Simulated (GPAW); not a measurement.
# Optical spectrum of SnS2 (Berndtite-2T), level by level

Aim: to see which settings the spectrum of SnS2 (Berndtite-2T) depends on, and what each costs. The cell comes from an older database entry, whose edges can differ from later determinations, mostly by under a per cent.

Program: GPAW 26.7.0. Level of theory: DFT, LDA, plane-wave PAW (GPAW data sets), scalar-relativistic, RPA, optical limit. Results are calculated unless marked as measured.

Report form: the programs' logs are mostly left out.

The database entry behind the starting cell differs from later determinations by our own check (c about 0.5 % short), so it need not match the best structure at ambient conditions.

**1. The structure**

Symmetry: P-3m1, No. 164, trigonal system. The conventional cell has a = 3.639 Å, b = 3.639 Å, c = 5.868 Å, α = 90.00°, β = 90.00°, γ = 120.00°. Nearest to Sn lie 6 S at 2.56 Å. S has 3 Sn at 2.56 Å nearest. Farther neighbours and most contacts between anions are not listed.

**2. Ground state**

The self-consistent density comes first; it also tells whether there is a gap, which decides the occupations and the need for a Drude term.

This step: DFT, LDA, plane-wave PAW (GPAW data sets), scalar-relativistic, ground state (GPAW 26.7.0).

File gs.py:

```python
from ase import Atoms
from ase.dft.bandgap import bandgap
from gpaw import GPAW, PW, FermiDirac

atoms = Atoms(['Sn', 'S', 'S'],
              cell=[[3.639000000016, 0.000000000000, 0.000000000000],
                    [-1.819500000008, 3.151466444386, 0.000000000000],
                    [0.000000000000, 0.000000000000, 5.868000000000]],
              scaled_positions=[[0.000000000000, 0.000000000000, 0.000000000000],
                                [0.666666666667, 0.333333333333, 0.750000000000],
                                [0.333333333333, 0.666666666667, 0.250000000000]],
              pbc=[True, True, True])
atoms.calc = GPAW(mode=PW(450), xc='LDA', kpts={'size': (9, 9, 4), 'gamma': True},
                  occupations=FermiDirac(0.05), maxiter=150, txt='gs.txt')
print('energy (eV)', atoms.get_potential_energy())
print('Fermi level (eV)', atoms.calc.get_fermi_level())
print('valence electrons', atoms.calc.get_number_of_electrons())
print('gap (eV)', bandgap(atoms.calc, output=None)[0])
print('direct gap (eV)', bandgap(atoms.calc, direct=True, output=None)[0])
atoms.calc.write('gs.gpw')
```

Command:

```
> OMP_NUM_THREADS=1 python gs.py
```

Wall time 20 s (1 thread of Arm Neoverse V1, shared host); peak memory 0.16 GiB.

Read-outs, printed or worked out from the files:

| Quantity | Value |
| --- | --- |
| energy | -15.25 eV |
| Fermi energy | 5.216 eV |
| gap on the k-mesh | 1.266 eV |
| direct gap on the mesh | 1.730 eV |
| electrons | 26 |

There is a gap, 1.27 eV on this mesh (points off the mesh can give less), so no carriers' term is needed.

**3. Bands for the response**

At the fixed density, many empty bands are solved on the mesh of the response, since the spectrum sums over them.

This step: DFT, LDA, plane-wave PAW (GPAW data sets), scalar-relativistic, bands at fixed density (GPAW 26.7.0).

File nscf.py:

```python
from ase.dft.bandgap import bandgap
from gpaw import GPAW, FermiDirac

calc = GPAW('gs.gpw').fixed_density(kpts={'size': (12, 12, 12), 'gamma': True}, nbands=52, convergence={'bands': 46},
                                    occupations=FermiDirac(0.001), txt='nscf.txt')
print('gap (eV)', bandgap(calc, output=None)[0])
print('direct gap (eV)', bandgap(calc, direct=True, output=None)[0])
print('top band over the Fermi level (eV)', min(calc.get_eigenvalues(kpt=k)[45] for k in range(len(calc.get_ibz_k_points()))) - calc.get_fermi_level())
calc.write('full.gpw', mode='all')
```

Command:

```
> OMP_NUM_THREADS=1 python nscf.py
```

Elapsed: 5.7 min, on 1 thread; peak memory 0.45 GiB.

Numbers from this step:

```
gap on the k-mesh : 1.239 eV
```

**4. Dielectric function, RPA**

Local fields let the induced charge screen the field inside the cell, which as a rule lowers ε, most along directions where the density is uneven.

This step: DFT, LDA, plane-wave PAW (GPAW data sets), scalar-relativistic, RPA, optical limit (GPAW 26.7.0).

File df.py:

```python
from gpaw.response.df import DielectricFunction

df = DielectricFunction('full.gpw', frequencies={'type': 'nonlinear', 'domega0': 0.03, 'omega2': 8},
                        ecut=50,
                        eta=0.2,
                        nbands=46,
                        txt='df.txt')
for direction in ['x', 'z']:
    df.get_dielectric_function(xc='RPA', direction=direction, filename=f'df_{direction}.csv')
```

Command:

```
> OMP_NUM_THREADS=1 python df.py
```

Elapsed: 47 s, on 1 thread; peak memory 0.31 GiB.

Numbers from this step:

| Property | Result |
| --- | --- |
| electronic dielectric constant ε∞, mean over x, y and z (by symmetry where fewer were run) | 7.888 |
| main peak of Im epsilon, first axis | 4.663 eV |
| centre of weight of the strongest loss peak in the window | 18.59 eV |

Values under the direct gap are tails of Lorentzian lines. Im ε against photon energy; read off at these points:

| photon energy (eV) | E ∥ x | E ∥ z |
| --- | --- | --- |
| 0.0 | 0 | 0 |
| 1.0 | 0.224 | 0.255 |
| 2.0 | 1.80 | 4.14 |
| 2.4 | 3.36 | 5.47 |
| 3.0 | 4.50 | 3.43 |
| 4.0 | 10.5 | 1.31 |
| 4.7 | 13.1 | 2.25 |
| 5.0 | 11.5 | 3.18 |
| 5.3 | 13.0 | 4.48 |
| 6.0 | 7.97 | 5.04 |
| 7.0 | 6.21 | 4.54 |
| 8.0 | 3.27 | 3.81 |
| 9.0 | 3.55 | 4.62 |
| 9.5 | 3.06 | 5.80 |
| 10.0 | 2.49 | 5.46 |
| 11.0 | 1.83 | 3.89 |
| 12.0 | 1.33 | 3.16 |
| 13.0 | 1.05 | 1.82 |
| 14.0 | 0.915 | 1.20 |
| 15.0 | 0.785 | 0.890 |
| 16.0 | 0.588 | 0.712 |
| 17.0 | 0.474 | 0.616 |
| 18.0 | 0.384 | 0.489 |
| 19.0 | 0.357 | 0.344 |
| 20.0 | 0.350 | 0.307 |
| 21.0 | 0.294 | 0.222 |
| 22.0 | 0.245 | 0.217 |
| 23.0 | 0.199 | 0.187 |
| 24.0 | 0.186 | 0.175 |

The most distinct maxima of the Im ε (E ∥ x) lie at 4.65 and 5.32 eV, the highest at 4.65 eV. 

**5. ALDA kernel**

ALDA on top of RPA lets exchange and correlation respond too.

This step: DFT, LDA, plane-wave PAW (GPAW data sets), scalar-relativistic, linear-response TDDFT with the ALDA kernel, optical limit (GPAW 26.7.0).

df.py: that of step 4 with these lines changed.

```diff
@@ -7,3 +7,3 @@
                         txt='df.txt')
-for direction in ['x', 'z']:
-    df.get_dielectric_function(xc='RPA', direction=direction, filename=f'df_{direction}.csv')
+for direction in ['x']:
+    df.get_dielectric_function(xc='ALDA', direction=direction, filename=f'df_{direction}.csv')
```

Command:

```
> OMP_NUM_THREADS=1 python df.py
```

The job ended after 49 s (1 thread; peak memory 0.67 GiB).

Numbers from this step:

```
electronic dielectric constant ε∞ along x                 : 9.011
main peak of Im epsilon, first axis                       : 4.631 eV
centre of weight of the strongest loss peak in the window : 18.90 eV
```

The runs together. Im ε against photon energy; read off at these points:

| photon energy (eV) | base run | ALDA kernel |
| --- | --- | --- |
| 0.00 | 0 | 0 |
| 0.50 | 0.0930 | 0.0987 |
| 1.00 | 0.224 | 0.237 |
| 1.50 | 0.548 | 0.573 |
| 2.00 | 1.80 | 1.86 |
| 2.50 | 3.67 | 3.83 |
| 3.00 | 4.50 | 4.80 |
| 3.50 | 6.41 | 7.16 |
| 4.00 | 10.5 | 11.9 |
| 4.50 | 12.2 | 13.5 |
| 4.65 | 13.2 | 14.2 |
| 5.00 | 11.5 | 12.2 |
| 5.32 | 13.1 | 13.7 |
| 5.50 | 12.0 | 12.3 |
| 6.00 | 7.97 | 8.22 |
| 6.50 | 7.51 | 7.43 |
| 7.00 | 6.21 | 5.80 |
| 7.50 | 4.72 | 4.39 |
| 8.00 | 3.27 | 3.19 |
| 8.50 | 3.33 | 3.53 |
| 9.00 | 3.55 | 3.74 |
| 9.50 | 3.06 | 3.18 |
| 10.00 | 2.49 | 2.55 |
| 10.50 | 2.16 | 2.19 |
| 11.00 | 1.83 | 1.85 |
| 11.50 | 1.63 | 1.65 |
| 12.00 | 1.33 | 1.33 |
| 12.50 | 1.17 | 1.19 |
| 13.00 | 1.05 | 1.07 |
| 13.50 | 0.990 | 1.02 |
| 14.00 | 0.915 | 0.937 |
| 14.50 | 0.927 | 0.928 |
| 15.00 | 0.785 | 0.764 |
| 15.50 | 0.679 | 0.657 |
| 16.00 | 0.588 | 0.566 |
| 16.50 | 0.512 | 0.501 |
| 17.00 | 0.474 | 0.464 |
| 17.50 | 0.413 | 0.417 |
| 18.00 | 0.384 | 0.403 |
| 18.50 | 0.368 | 0.383 |
| 19.00 | 0.357 | 0.362 |
| 19.50 | 0.363 | 0.345 |
| 20.00 | 0.350 | 0.330 |
| 20.50 | 0.349 | 0.307 |
| 21.00 | 0.294 | 0.255 |
| 21.50 | 0.272 | 0.237 |
| 22.00 | 0.245 | 0.211 |
| 22.50 | 0.203 | 0.178 |
| 23.00 | 0.199 | 0.182 |
| 23.50 | 0.189 | 0.177 |
| 24.00 | 0.186 | 0.168 |
| 24.50 | 0.194 | 0.170 |

ε∞ along x goes from 8.61 to 9.01, the main peak goes from 4.66 to 4.63 eV and the centre of weight of the strongest loss peak goes from 18.6 to 18.9 eV, at about the same cost with the bands' step included (this step alone took 49 s, against 47 s). The two runs hold different numbers of directions, so their times don't compare closely.

**6. Local-field cutoff, 100 eV**

The size of the dielectric matrix is changed.

This step: DFT, LDA, plane-wave PAW (GPAW data sets), scalar-relativistic, RPA, optical limit (GPAW 26.7.0).

File df.py:

```python
from gpaw.response.df import DielectricFunction

df = DielectricFunction('full.gpw', frequencies={'type': 'nonlinear', 'domega0': 0.03, 'omega2': 8},
                        ecut=100,
                        eta=0.2,
                        nbands=46,
                        txt='df.txt')
for direction in ['z']:
    df.get_dielectric_function(xc='RPA', direction=direction, filename=f'df_{direction}.csv')
```

Command:

```
> OMP_NUM_THREADS=1 python df.py
```

Wall time 57 s (1 thread); peak memory 0.7 GiB.

This step gave:

- main peak of Im epsilon, E along z: 9.511 eV
- centre of weight of the main loss peak, E along z: 19.55 eV
- electronic dielectric constant ε∞ along z: 6.412

The runs together. Table of Im ε by photon energy; read off at these points:

| photon energy (eV) | base run | local-field cutoff, 100 eV |
| --- | --- | --- |
| 0.0 | 0 | 0 |
| 1.0 | 0.255 | 0.252 |
| 2.0 | 4.14 | 4.08 |
| 2.4 | 5.47 | 5.41 |
| 3.0 | 3.43 | 3.40 |
| 4.0 | 1.31 | 1.29 |
| 5.0 | 3.18 | 3.02 |
| 5.8 | 5.41 | 5.44 |
| 6.0 | 5.04 | 5.13 |
| 7.0 | 4.54 | 4.51 |
| 8.0 | 3.81 | 3.85 |
| 9.0 | 4.62 | 4.66 |
| 9.5 | 5.80 | 5.85 |
| 10.0 | 5.46 | 5.50 |
| 11.0 | 3.89 | 3.89 |
| 12.0 | 3.16 | 3.15 |
| 13.0 | 1.82 | 1.83 |
| 14.0 | 1.20 | 1.19 |
| 15.0 | 0.890 | 0.875 |
| 16.0 | 0.712 | 0.721 |
| 17.0 | 0.616 | 0.619 |
| 18.0 | 0.489 | 0.492 |
| 19.0 | 0.344 | 0.345 |
| 20.0 | 0.307 | 0.309 |
| 21.0 | 0.222 | 0.221 |
| 22.0 | 0.217 | 0.211 |
| 23.0 | 0.187 | 0.178 |
| 24.0 | 0.175 | 0.169 |

ε∞ along z goes from 6.45 to 6.41 and the main peak along z stays at 9.51 eV, at about the same cost with the bands' step included (this step alone took 57 s, against 47 s). The two runs hold different numbers of directions, so their times don't compare closely.

**7. Broadening, 0.5 eV**

Only the lines' width or shape changes, not the transitions.

File df.py:

```python
from gpaw.response.df import DielectricFunction

df = DielectricFunction('full.gpw', frequencies={'type': 'nonlinear', 'domega0': 0.03, 'omega2': 8},
                        ecut=50,
                        eta=0.5,
                        nbands=46,
                        txt='df.txt')
for direction in ['x']:
    df.get_dielectric_function(xc='RPA', direction=direction, filename=f'df_{direction}.csv')
```

Command:

```
> OMP_NUM_THREADS=1 python df.py
```

It took 48 s on 1 thread; peak memory 0.31 GiB.

Numbers from this step:

| Property | Result |
| --- | --- |
| electronic dielectric constant ε∞ along x | 8.517 |
| main peak of Im epsilon, first axis | 4.793 eV |
| centre of weight of the strongest loss peak in the window | 18.63 eV |

The runs together. Table of Im ε by photon energy; read off at these points:

| photon energy (eV) | base run | broadening, 0.5 eV |
| --- | --- | --- |
| 0.0 | 0 | 0 |
| 1.0 | 0.224 | 0.517 |
| 2.0 | 1.80 | 2.10 |
| 3.0 | 4.50 | 4.71 |
| 4.0 | 10.5 | 8.91 |
| 4.7 | 13.1 | 10.6 |
| 4.8 | 12.6 | 10.6 |
| 5.0 | 11.5 | 10.6 |
| 5.3 | 13.0 | 10.4 |
| 6.0 | 7.97 | 8.14 |
| 7.0 | 6.21 | 5.96 |
| 8.0 | 3.27 | 3.81 |
| 9.0 | 3.55 | 3.37 |
| 10.0 | 2.49 | 2.57 |
| 11.0 | 1.83 | 1.92 |
| 12.0 | 1.33 | 1.43 |
| 13.0 | 1.05 | 1.13 |
| 14.0 | 0.915 | 0.974 |
| 15.0 | 0.785 | 0.818 |
| 16.0 | 0.588 | 0.632 |
| 17.0 | 0.474 | 0.510 |
| 18.0 | 0.384 | 0.425 |
| 19.0 | 0.357 | 0.386 |
| 20.0 | 0.350 | 0.366 |
| 21.0 | 0.294 | 0.316 |
| 22.0 | 0.245 | 0.261 |
| 23.0 | 0.199 | 0.220 |
| 24.0 | 0.186 | 0.207 |

ε∞ along x goes from 8.61 to 8.52, the main peak goes from 4.66 to 4.79 eV and the centre of weight of the strongest loss peak stays at 18.6 eV, at about the same cost with the bands' step included (this step alone took 48 s, against 47 s). The two runs hold different numbers of directions, so their times don't compare closely.

**8. Fewer bands**

Transitions reach only as high as the empty bands summed, and the bands left out also lower the static response.

df.py: that of step 7 with these lines changed.

```diff
@@ -4,4 +4,4 @@
                         ecut=50,
-                        eta=0.5,
-                        nbands=46,
+                        eta=0.2,
+                        nbands=24,
                         txt='df.txt')
```

Command:

```
> OMP_NUM_THREADS=1 python df.py
```

The job ended after 23 s (1 thread; peak memory 0.3 GiB).

Numbers from this step:

```
electronic dielectric constant ε∞ along x : 8.504
main peak of Im epsilon, first axis       : 4.664 eV
```

The runs together. Table of Im ε by photon energy; read off at these points:

| photon energy (eV) | base run | fewer bands |
| --- | --- | --- |
| 0.0 | 0 | 0 |
| 1.0 | 0.224 | 0.222 |
| 2.0 | 1.80 | 1.79 |
| 3.0 | 4.50 | 4.43 |
| 4.0 | 10.5 | 10.4 |
| 4.7 | 13.1 | 13.0 |
| 5.0 | 11.5 | 11.3 |
| 5.3 | 13.0 | 12.8 |
| 6.0 | 7.97 | 7.71 |
| 7.0 | 6.21 | 6.18 |
| 8.0 | 3.27 | 3.28 |
| 9.0 | 3.55 | 3.53 |
| 10.0 | 2.49 | 2.54 |
| 11.0 | 1.83 | 1.93 |
| 12.0 | 1.33 | - |
| 13.0 | 1.05 | - |
| 14.0 | 0.915 | - |
| 15.0 | 0.785 | - |
| 16.0 | 0.588 | - |
| 17.0 | 0.474 | - |
| 18.0 | 0.384 | - |
| 19.0 | 0.357 | - |
| 20.0 | 0.350 | - |
| 21.0 | 0.294 | - |
| 22.0 | 0.245 | - |
| 23.0 | 0.199 | - |
| 24.0 | 0.186 | - |

ε∞ along x goes from 8.61 to 8.50 and the main peak stays at 4.66 eV, at about the same cost with the bands' step included (this step alone took 23 s, against 47 s). The two runs hold different numbers of directions, so their times don't compare closely.

**9. Cost and result**

Missteps, static runs and runs along another axis are left out of this table.

Times include the step that made the bands; memory is that of the last step alone.

Times are for 1 thread of Arm Neoverse V1, shared host. The runs compared:

| no. | run | electronic dielectric constant ε∞ along x | main peak of Im epsilon, first axis (eV) | time | memory (GiB) |
| --- | --- | --- | --- | --- | --- |
| 1 | dielectric function, RPA | 8.607 | 4.663 | 6.5 min | 0.31 |
| 2 | ALDA kernel | 9.011 | 4.631 | 6.5 min | 0.67 |
| 3 | broadening, 0.5 eV | 8.517 | 4.793 | 6.5 min | 0.31 |
| 4 | fewer bands | 8.504 | 4.664 | 6.1 min | 0.3 |

**10. Outcome**

```
electronic dielectric constant ε∞, mean over x, y and z (by symmetry where fewer were run) (RPA) : 7.89
main peak of Im epsilon, first axis                                                              : 4.66 eV
centre of weight of the strongest loss peak in the window, first axis                            : 18.6 eV
```

ε∞ moves most in “ALDA kernel, E ∥ x” (+5 %), “fewer bands, E ∥ x” (-1 %) and “broadening, 0.5 eV, E ∥ x” (-1 %). It changes by under 1 % in “local-field cutoff, 100 eV, E ∥ z”. On the mesh the gap is 1.24 eV and the least direct gap 1.73 eV, so on this mesh the band edges lie at different points. Across the runs of step 9 the electronic dielectric constant ε∞ along x runs from 8.50 (fewer bands) to 9.01 (ALDA kernel). In the base spectrum excitons and phonon-assisted transitions are missing; LDA gaps are as a rule too small, which pulls the onset down and ε∞ up. Spin-orbit coupling is left out although heavy atoms are present. The sum runs over mesh points, so small or evenly spaced maxima can still be ripples of the mesh.

[Machine, clock and banner lines and Python warnings are left out of the logs.]

[Logs are printed without paths, hosts, clocks, repeated set-up lines and the standing remarks that a program may print on its own settings, such as how far it seeks lower states.]

[Hosts, paths, dates, database ids (printed as entryN), source tags and the programs' standing remarks are cut or masked in the printed files.]
